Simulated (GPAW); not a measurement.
An input for GPAW 26.7.0 (MgO (Fm-3m)):

```python
import json
import numpy as np
from gpaw.mpi import world
from gpaw.response.g0w0 import G0W0

gw = G0W0('full.gpw',
    filename='gw',
    kpts=[0],
    bands=(6, 10),
    ecut=125,
    nbands=58,
    integrate_gamma='WS',
    mpa={'npoles': 4, 'wrange': [0, 40], 'varpi': 20.0, 'eta0': 0.01, 'eta_rest': 1.0, 'alpha': 1})
gw.calculate()
res = {mode: {k: v for k, v in r.items() if k != 'sigma_eskwn'}
       for mode, r in gw.all_results.items()}

if world.rank == 0:
    with open('result.json', 'w') as f:
        json.dump(res, f, default=lambda x: x.tolist())
```

```sh
mpirun -n 4 gpaw python run.py
```

The stored states that it reads are on a 6×6×6 mesh. The structure is cubic, space group Fm-3m (No. 225). The conventional cell has a = 4.194 Å, b = 4.194 Å, c = 4.194 Å, α = 90.00°, β = 90.00°, γ = 90.00°. Mg has 6 O at 2.10 Å nearest. Nearest to O lie 6 Mg at 2.10 Å. Farther neighbours and most contacts between anions are not listed.

Q: How long will it take on 4 MPI ranks of Intel Xeon 6975P-C (Granite Rapids), shared host, and how much memory?

It took 23 s; on shared hardware allow 12 s to 46 s. Peak host memory was 0.93 GiB.

The screening grows as filled bands × empty bands × pairs of k points, times the square of the screening basis for the matrix.

[Paths, hosts, dates, memory and timing lines, banners, echoed tables and standing remarks are left out of the program output.]

[Logs are printed without paths, hosts, clocks, repeated set-up lines and the standing remarks that a program may print on its own settings, such as how far it seeks lower states.]

[Runs of the session that timed out or met a known fault of the program may be left out.]

[Hosts, paths, dates, database ids (printed as entryN), source tags and the programs' standing remarks are cut or masked in the printed files.]
